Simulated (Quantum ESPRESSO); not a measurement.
# TmH2: which magnetic order is lowest

Aim: find out which collinear order of TmH2 costs least.

Method: PBE with U = 3.6 eV on Tm f (atomic projectors); plane waves with SSSP 1.3 efficiency PBE potentials, no spin-orbit coupling, in Quantum ESPRESSO 7.5.

**1. The starting structure**

The structure is cubic, space group Fm-3m (No. 225). The conventional cell has a = 5.090 Å, b = 5.090 Å, c = 5.090 Å, α = 90.00°, β = 90.00°, γ = 90.00°. Nearest to Tm lie 8 H at 2.20 Å. Nearest to H lie 4 Tm at 2.20 Å. Farther neighbours are not listed.

The cell comes from the Crystallography Open Database.

**2. Run 1, typed as ferro +**

The signs are those of the starting moments on the seeded atoms, the atoms that are given a moment.

pw.in reads:

```
&CONTROL
  calculation = 'scf'
  prefix = 'pwscf'
  outdir = './tmp'
  pseudo_dir = './pseudo'
  disk_io = 'nowf'
/
&SYSTEM
  ibrav = 0
  celldm(1) = 8
  nat = 3
  ntyp = 2
  ecutwfc = 60
  ecutrho = 480
  nbnd = 21
  occupations = 'smearing'
  smearing = 'fd'
  degauss = 0.00999582
  nspin = 2
  starting_magnetization(1) = 0.087
  starting_magnetization(2) = 0
/
&ELECTRONS
  conv_thr = 6d-09
  electron_maxstep = 150
  mixing_beta = 0.3
/
ATOMIC_SPECIES
Tm    168.9342 Tm.paw.z_23.atompaw.wentzcovitch.v1.2.upf
H       1.0080 H.pbe-rrkjus_psl.1.0.0.UPF
CELL_PARAMETERS alat
   0.0000000000000    0.6011691233966    0.6011691233966
   0.6011691233966    0.0000000000000    0.6011691233966
   0.6011691233966    0.6011691233966    0.0000000000000
ATOMIC_POSITIONS crystal
Tm      0.0000000000    0.0000000000    0.0000000000
H       0.2500000000    0.2500000000    0.2500000000
H       0.7500000000    0.7500000000    0.7500000000
K_POINTS automatic
10 10 10 0 0 0
HUBBARD {atomic}
U Tm-4f 3.6000
```

On the command line:

```sh
> OMP_NUM_THREADS=1 mpirun -n 4 pw.x -nk 4 -in pw.in > pw.out
```

The program printed:

```text
Program PWSCF v.7.5 starts

     file Tm.paw.z_23.atompaw.wentzcovitch.v1.2.upf: wavefunction(s)  6S 0P 5D 0D 4F 0F renormalized
     Message from routine setup:
     using ibrav=0 with symmetry is DISCOURAGED, use correct ibrav instead

     K-points division:     npool     =       4
     Subspace diagonalization in iterative solution of the eigenvalue problem:

     G-vector sticks info
     --------------------
     sticks:   dense  smooth     PW     G-vecs:    dense   smooth      PW
     Sum        1531     757    241                39597    13851    2421

     Using Slab Decomposition

     bravais-lattice index     =            0
     lattice parameter (alat)  =       8.0000  a.u.
     unit-cell volume          =     222.4795 (a.u.)^3
     number of atoms/cell      =            3
     number of atomic types    =            2
     number of electrons       =        25.00
     number of Kohn-Sham states=           21
     kinetic-energy cutoff     =      60.0000  Ry
     charge density cutoff     =     480.0000  Ry
     scf convergence threshold =      6.0E-09
     mixing beta               =       0.3000
     number of iterations used =            8  plain     mixing
     Exchange-correlation= PBE
                           (   1   4   3   4   0   0   0)
     Hubbard projectors: atomic
     Hubbard parameters of DFT+U (Dudarev formulation) in eV:
     U(Tm-4f) =  3.6000

     Internal variables: lda_plus_u =T, lda_plus_u_kind = 0

     Internal variables: orbital_resolved =F, hub_pot_fix =F, apply_U = F

     celldm(1)=   8.000000  celldm(2)=   0.000000  celldm(3)=   0.000000
     celldm(4)=   0.000000  celldm(5)=   0.000000  celldm(6)=   0.000000

     crystal axes: (cart. coord. in units of alat)
               a(1) = (   0.000000   0.601169   0.601169 )
               a(2) = (   0.601169   0.000000   0.601169 )
               a(3) = (   0.601169   0.601169   0.000000 )

     reciprocal axes: (cart. coord. in units 2 pi/alat)
               b(1) = ( -0.831713  0.831713  0.831713 )
               b(2) = (  0.831713 -0.831713  0.831713 )
               b(3) = (  0.831713  0.831713 -0.831713 )

     PseudoPot. # 1 for Tm read from file:
     Tm.paw.z_23.atompaw.wentzcovitch.v1.2.upf
     Pseudo is Projector augmented-wave + core cor, Zval = 23.0
     Generated using ATOMPAW code
     Shape of augmentation charge: BESSEL
     Using radial grid of 1116 points,  8 beta functions with:
                l(1) =   0
                l(2) =   0
                l(3) =   1
                l(4) =   1
                l(5) =   2
                l(6) =   2
                l(7) =   3
                l(8) =   3
     Q(r) pseudized with 0 coefficients

     PseudoPot. # 2 for H  read from file:
     H.pbe-rrkjus_psl.1.0.0.UPF
     Pseudo is Ultrasoft, Zval =  1.0
     Generated using "atomic" code by A. Dal Corso  v.5.1
     Using radial grid of  929 points,  2 beta functions with:
                l(1) =   0
                l(2) =   0
     Q(r) pseudized with 0 coefficients

     atomic species   valence    mass     pseudopotential
     Tm               23.00   168.93420     Tm( 1.00)
     H                 1.00     1.00800     H ( 1.00)

     Starting magnetic structure
     atomic species   magnetization
     Tm              0.087
     H               0.000

     48 Sym. Ops., with inversion, found

   Cartesian axes

     site n.     atom                  positions (alat units)
         1        Tm     tau(   1) = (   0.0000000   0.0000000   0.0000000  )
         2        H      tau(   2) = (   0.3005846   0.3005846   0.3005846  )
         3        H      tau(   3) = (   0.9017537   0.9017537   0.9017537  )

     number of k points=    47  Fermi-Dirac smearing, width (Ry)=  0.0100
                       cart. coord. in units 2pi/alat
        k(    1) = (   0.0000000   0.0000000   0.0000000), wk =   0.0010000
        k(    2) = (   0.0831713   0.0831713  -0.0831713), wk =   0.0080000
        k(    3) = (   0.1663425   0.1663425  -0.1663425), wk =   0.0080000
        k(    4) = (   0.2495138   0.2495138  -0.2495138), wk =   0.0080000
        k(    5) = (   0.3326851   0.3326851  -0.3326851), wk =   0.0080000
        [... 42 further k-points ...]

     Dense  grid:    39597 G-vectors     FFT dimensions: (  48,  48,  48)

     Smooth grid:    13851 G-vectors     FFT dimensions: (  36,  36,  36)

     Generating pointlists ...
     new r_m :   0.2148 (alat units)  1.7181 (a.u.) for type    1
     new r_m :   0.2148 (alat units)  1.7181 (a.u.) for type    2

     Initial potential from superposition of free atoms

     starting charge      24.9956, renormalised to      25.0000

     STARTING HUBBARD OCCUPATIONS:

     =================== HUBBARD OCCUPATIONS ===================
     ------------------------ ATOM    1 ------------------------
     Tr[ns(  1)] (up, down, total) =   7.00000  5.00000 12.00000
     Atomic magnetic moment for atom   1 =   2.00000
     [... lines left out ...]
     Number of occupied Hubbard levels =   12.0000

     Atomic wfc used for Hubbard projectors are NOT orthogonalized

     Starting wfcs are   34 randomized atomic wfcs
     Checking if some PAW data can be deallocated...

     Self-consistent Calculation

     iteration #  1     ecut=    60.00 Ry     beta= 0.30
     Davidson diagonalization with overlap
     ethr =  1.00E-02,  avg # of iterations =  6.1

     =================== HUBBARD OCCUPATIONS ===================
     ------------------------ ATOM    1 ------------------------
     Tr[ns(  1)] (up, down, total) =   6.99248  6.11144 13.10393
     Atomic magnetic moment for atom   1 =   0.88104
     [... lines left out ...]
     Number of occupied Hubbard levels =   13.1039

     total energy              =    -948.50888377 Ry
     estimated scf accuracy    <       0.44057042 Ry

     total magnetization       =     0.94 Bohr mag/cell
     absolute magnetization    =     0.94 Bohr mag/cell

     iteration #  2     ecut=    60.00 Ry     beta= 0.30
     Davidson diagonalization with overlap
     ethr =  1.76E-03,  avg # of iterations =  2.0

     total energy              =    -948.50301015 Ry
     estimated scf accuracy    <       1.20824528 Ry

     total magnetization       =     2.39 Bohr mag/cell
     absolute magnetization    =     2.41 Bohr mag/cell

     iteration #  3     ecut=    60.00 Ry     beta= 0.30
     Davidson diagonalization with overlap
     ethr =  1.76E-03,  avg # of iterations =  1.5

     total energy              =    -948.72014913 Ry
     estimated scf accuracy    <       0.15082753 Ry

     total magnetization       =     1.08 Bohr mag/cell
     absolute magnetization    =     1.09 Bohr mag/cell

     [... further iterations left out ...]

     iteration # 13     ecut=    60.00 Ry     beta= 0.30
     Davidson diagonalization with overlap
     ethr =  6.54E-09,  avg # of iterations =  2.2

     total energy              =    -948.76850962 Ry
     estimated scf accuracy    <       0.00000003 Ry

     total magnetization       =     1.24 Bohr mag/cell
     absolute magnetization    =     1.40 Bohr mag/cell

     iteration # 14     ecut=    60.00 Ry     beta= 0.30
     Davidson diagonalization with overlap
     ethr =  1.17E-10,  avg # of iterations =  3.1

     total energy              =    -948.76850963 Ry
     estimated scf accuracy    <       0.00000001 Ry

     total magnetization       =     1.24 Bohr mag/cell
     absolute magnetization    =     1.40 Bohr mag/cell

     iteration # 15     ecut=    60.00 Ry     beta= 0.30
     Davidson diagonalization with overlap
     ethr =  4.85E-11,  avg # of iterations =  2.0

     total energy              =    -948.76850964 Ry
     estimated scf accuracy    <       0.00000002 Ry

     total magnetization       =     1.24 Bohr mag/cell
     absolute magnetization    =     1.40 Bohr mag/cell

     iteration # 16     ecut=    60.00 Ry     beta= 0.30
     Davidson diagonalization with overlap
     ethr =  4.85E-11,  avg # of iterations =  1.3

     Magnetic moment per site  (integrated on atomic sphere of radius R)
     atom   1 (R=0.215)  charge= 19.1591  magn=  1.3008
     atom   2 (R=0.215)  charge=  1.3525  magn= -0.0028
     atom   3 (R=0.215)  charge=  1.3525  magn= -0.0028

     End of self-consistent calculation

     =================== HUBBARD OCCUPATIONS ===================
     ------------------------ ATOM    1 ------------------------
     Tr[ns(  1)] (up, down, total) =   6.96483  5.66646 12.63129
     Atomic magnetic moment for atom   1 =   1.29837
     [... lines left out ...]
     Number of occupied Hubbard levels =   12.6313

     [... lines left out ...]
     the Fermi energy is    12.4758 ev

!    total energy              =    -948.76850965 Ry
     estimated scf accuracy    <          2.7E-10 Ry
     smearing contrib. (-TS)   =      -0.00939594 Ry
     internal energy E=F+TS    =    -948.75911371 Ry

     The total energy is F=E-TS. E is the sum of the following terms:
     one-electron contribution =    -309.41581646 Ry
     hartree contribution      =     146.51060832 Ry
     xc contribution           =     -37.22298963 Ry
     ewald contribution        =    -261.00385468 Ry
     Hubbard energy            =       0.04799809 Ry
     one-center paw contrib.   =    -487.67505935 Ry

     total magnetization       =     1.24 Bohr mag/cell
     absolute magnetization    =     1.40 Bohr mag/cell

     convergence has been achieved in  16 iterations

=------------------------------------------------------------------------------=
   JOB DONE.
=------------------------------------------------------------------------------=
```

It took 26 s on 4 MPI ranks of Intel Xeon 6975P-C (Granite Rapids), shared host; peak memory 0.76 GiB; 1.7 min of CPU time.

Spin moment in the atom's sphere by atom:

```tsv
atom	spin moment in the atom's sphere (μB)
Tm1	1.30
H2	0.00
H3	0.00
```

This step gave:

```
smearing term TS       : 0.1278 eV
magnetization          : 1.238 μB
absolute magnetization : 1.402 μB
final state            : ferromagnetic
```

(Part 1 of 2 ends here.)

[Logs and program files are shortened in this print: banners, set-up blocks, solver, clock and traceback lines can be left out without a mark of their own.]

[Logs are printed without paths, hosts, clocks, repeated set-up lines and the standing remarks that a program may print on its own settings, such as how far it seeks lower states.]

[Hosts, paths, dates, database ids (printed as entryN), source tags and the programs' standing remarks are cut or masked in the printed files.]

[Where a cell is said to come from a database of computed structures, the database is the Materials Project.]
